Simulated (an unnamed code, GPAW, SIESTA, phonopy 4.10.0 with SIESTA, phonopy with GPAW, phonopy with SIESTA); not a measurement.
# Sn (Fd-3m): phonons from several programs, part 2 of 2

Wanted: supercells of Sn (Fd-3m) of one size, with several sources of forces.

unnamed code; DFT PBE, scalar-relativistic, plane waves, PAW (first level; the others are named where they enter).

So far, highest frequency (cm⁻¹): step 9 (from forces to phonons, GPAW PBE (own cell)) 173.

The database entry behind the starting cell differs from later determinations by our own check (about 0.3 % short, nanocrystals), so it need not match the best structure at ambient conditions.

**13. From forces to phonons, SIESTA PBE SZ (own cell)**

phonons.py

```python
import numpy as np
import phonopy

ph = phonopy.load('phonopy_disp.yaml', produce_fc=False, is_nac=False)
f = np.load('forces.npy')
ph.forces = f - f.mean(axis=1, keepdims=True)
ph.produce_force_constants()
ph.symmetrize_force_constants()
ph.run_mesh([2, 2, 2], is_gamma_center=True)
for q, w, x in zip(ph.mesh.qpoints, ph.mesh.weights, ph.mesh.frequencies):
    print('q', np.round(q, 4), 'weight', w, 'THz', np.round(x, 3))
ph.run_mesh([15, 15, 15], is_gamma_center=True)
ph.run_thermal_properties(temperatures=[100, 300], cutoff_frequency=0.05)
for t, F, S, C in zip(*ph.thermal_properties.thermal_properties):
    print(f'T {t:.0f} K  F {F:.3f} kJ/mol  S {S:.3f} J/K/mol  Cv {C:.3f} J/K/mol')
```

Started as:

```bash
python phonons.py
```

Worked out from the results:

```
mean frequency                                                     : 119.7 cm⁻¹
Debye temperature (second moment)                                  : 252 K
logarithmic mean frequency                                         : 96.2 cm⁻¹
highest optical zone-centre mode (no LO-TO term)                   : 183.7 cm⁻¹
lowest optical zone-centre mode                                    : 183.7 cm⁻¹
lowest mode on the q mesh (acoustic ones at the zone centre apart) : 31.21 cm⁻¹
zero-point energy per atom                                         : 22.26 meV
heat capacity at 300 K                                             : 24.09 J/(mol atoms K)
vibrational entropy at 300 K                                       : 44.70 J/(mol atoms K)
```

No LO-TO term; unit eigenvectors of the mass-weighted matrix. Modes at Γ:

```csv
mode,frequency (cm⁻¹),symmetry
1,0.0,T1u
2,0.0,T1u
3,0.0,T1u
4,183.7,T2g
5,183.7,T2g
6,183.7,T2g
```

Frequencies (cm⁻¹) at each irreducible wavevector; negative means imaginary. Frequencies by wavevector:

```csv
q (fractions),star,mode 1,mode 2,mode 3,mode 4,mode 5,mode 6
0 0 0,1,0,0,0,183.7,183.7,183.7
-0.5 0 0,4,31.21,31.21,126.8,155.5,186.2,186.2
-0.5 -0.5 0,3,35.69,35.69,146.3,146.3,181.7,181.7
```

Phonopy, no LO-TO term. Phonon branches along the path, in cm⁻¹:

```csv
point,branch 1,branch 2,branch 3,branch 4,branch 5,branch 6
Γ,0,0,0,184,184,184
halfway,24,24,82,179,184,184
X,36,36,146,146,182,182
halfway,36,47,143,146,182,182
U,36,63,135,146,183,183
jump to K,36,63,135,146,183,183
halfway,26,40,82,175,184,185
Γ,0,0,0,184,184,184
halfway,22,22,73,178,185,185
L,31,31,127,156,186,186
halfway,36,57,125,153,185,185
W,56,56,139,139,183,183
halfway,46,46,143,143,182,182
X,36,36,146,146,182,182
```

Harmonic thermodynamic functions per atom, summed by phonopy over a mesh off the zone centre; melting is ignored. Thermodynamic functions:

```csv
T (K),F_vib (meV/atom),S (J/mol-atom/K),C_V (J/mol-atom/K)
0,22.26,0,0
50,20.15,9.714,11.45
100,12.29,20.3,18.92
200,-17.06,35.1,23.11
300,-58.72,44.7,24.09
400,-108.8,51.68,24.46
500,-165.3,57.16,24.63
600,-227,61.66,24.73
700,-292.9,65.48,24.78
800,-362.5,68.79,24.82
900,-435.4,71.72,24.85
1000,-511.1,74.33,24.86
```

The highest mode goes from 172 cm⁻¹ in the first level to 186 cm⁻¹, in a cell 5.1 % larger.

**14. The two compared: unnamed-code PBE and SIESTA PBE SZ (own cell)**

Modes are paired by rank here, not by symmetry.

Numbers from this step:

- root-mean-square difference: 10.27 cm⁻¹
- largest difference: 15.64 cm⁻¹
- root-mean-square difference on the path: 9.5 cm⁻¹
- largest difference on the path: 15.7 cm⁻¹

The 12 of 15 modes that differ most. Frequencies side by side:

```csv
q (reciprocal lattice),mode,unnamed-code PBE (cm⁻¹),SIESTA PBE SZ (own cell) (cm⁻¹)
0 0 0,4,171.3,183.7
0 0 0,5,171.3,183.7
0 0 0,6,171.3,183.7
0 0 -0.5,3,122.6,126.8
0 0 -0.5,4,144.5,155.5
0 0 -0.5,5,171.8,186.2
0 0 -0.5,6,171.8,186.2
0 -0.5 -0.5,1,37.05,35.69
0 -0.5 -0.5,3,140,146.3
0 -0.5 -0.5,4,140,146.3
0 -0.5 -0.5,5,166,181.7
0 -0.5 -0.5,6,166,181.7
```

Lines: unnamed-code PBE. Phonon branches along the path, in cm⁻¹:

```csv
point,branch 1,branch 2,branch 3,branch 4,branch 5,branch 6
Γ,0,0,0,171,171,171
halfway,25,25,80,168,170,170
X,37,37,140,140,166,166
halfway,37,48,136,139,167,167
U,37,65,128,138,168,169
K,37,65,128,138,168,169
halfway,27,41,79,163,171,172
Γ,0,0,0,171,171,171
halfway,23,23,71,166,172,172
L,32,32,123,144,172,172
halfway,37,58,120,142,170,171
W,57,57,131,131,169,169
halfway,48,48,136,136,168,168
X,37,37,140,140,166,166
```

The same for SIESTA PBE SZ (own cell):

```csv
point,branch 1,branch 2,branch 3,branch 4,branch 5,branch 6
Γ,0,0,0,184,184,184
X,36,36,146,146,182,182
U,36,63,135,146,183,183
K,36,63,135,146,183,183
Γ,0,0,0,184,184,184
L,31,31,127,156,186,186
W,56,56,139,139,183,183
X,36,36,146,146,182,182
```

Differences on the mesh leave out the acoustic modes at Γ and count each listed wavevector once.

The largest difference on the solved modes is 15.6 cm⁻¹, 9.1 % of the first level's highest frequency, between 166 and 182 cm⁻¹ as paired by rank.

**15. The ladder**

Results are set side by side.

No LO-TO term in any row. Ladder, by row:

```csv
level,volume (Å³/atom),highest (cm⁻¹),mean of the real modes (cm⁻¹),"deepest imaginary point, path included (cm⁻¹; 0: none)",zero-point energy (eV/cell),CPU time (s),supercell
unnamed-code PBE,36.85,171.9,112.8,0,0.04195,107.7,2x2x2
GPAW PBE 600 (own cell),36.64,172.8,113.5,0,0.04223,–,2x2x2
SIESTA PBE SZ (own cell),38.72,186.2,119.7,0,0.04451,–,2x2x2
```

The highest mode spans 171.9 to 186.2 cm⁻¹ over the rows.

**16. Outcome**

| Property | Result |
| --- | --- |
| space group after relaxation | Fd-3m |
| volume per atom | 36.9 Å³ |
| highest optical zone-centre mode (no LO-TO term) (first level) | 171.3 cm⁻¹ |
| lowest mode on the q mesh (acoustic ones at the zone centre apart) (first level) | 32.4 cm⁻¹ |
| zero-point energy per atom (first level) | 21.0 meV |
| heat capacity at 300 K (first level) | 24.2 J/(mol atoms K) |
| highest frequency, unnamed-code PBE | 171.9 cm⁻¹ |
| highest frequency, GPAW PBE 600 (own cell) | 172.8 cm⁻¹ |
| highest frequency, SIESTA PBE SZ (own cell) | 186.2 cm⁻¹ |

Each in its own relaxed cell, GPAW PBE 600 misses unnamed-code PBE by 0.50 %, and SIESTA PBE SZ, the farthest, misses it by 6.0 % of its highest frequency (root mean square). With unnamed-code PBE, Sn is stable on the wavevectors solved, and its spectrum reaches 172 cm⁻¹. GPAW PBE 600 (own cell) and SIESTA PBE SZ (own cell) stand 5.6 % apart by the same measure. Where modes are paired by rank, a crossing of modes can hide larger changes than these shares show. These are harmonic frequencies at zero temperature: anharmonic shifts and linewidths and thermal expansion are left out. In a metal the frequencies hang on the k mesh and the smearing, most of all near Kohn anomalies. The electrons are smeared by 0.1 eV in the forces, which acts like an electron temperature; in a metal or semimetal, modes can move by several per cent with it and with the k mesh.

Source: calculation with phonopy 4.10.0 with SIESTA.

Wall times in the study that this comes from, which may hold more runs than are used here (PBE, Sn), on shared hosts:

| program | run | atoms | k-mesh | cutoff | basis | q-mesh | supercell | hardware | runs | wall time |
| --- | --- | --- | --- | --- | --- | --- | --- | --- | --- | --- |
| unnamed code | SCF | 2 | 6×6×6 | 420 eV | – | – | – | 4 threads of Arm Neoverse V1 | 1 | 0.95 s |
| unnamed code | cell relaxation | 2 | 12×12×12 | 420 eV | – | – | – | 4 threads of Arm Neoverse V1 | 3 | 3.3 to 7.6 s each |
| unnamed code | DFPT phonons | 2 | 10×10×10 | 420 eV | – | 2×2×2 | – | 4 threads of Arm Neoverse V1 | 1 | 28 s |

[Host names and launcher messages were left out of these logs when they were recorded.]

[Logs are printed without paths, hosts, clocks, repeated set-up lines and the standing remarks that a program may print on its own settings, such as how far it seeks lower states.]

[Hosts, paths, dates, database ids (printed as entryN), source tags and the programs' standing remarks are cut or masked in the printed files.]
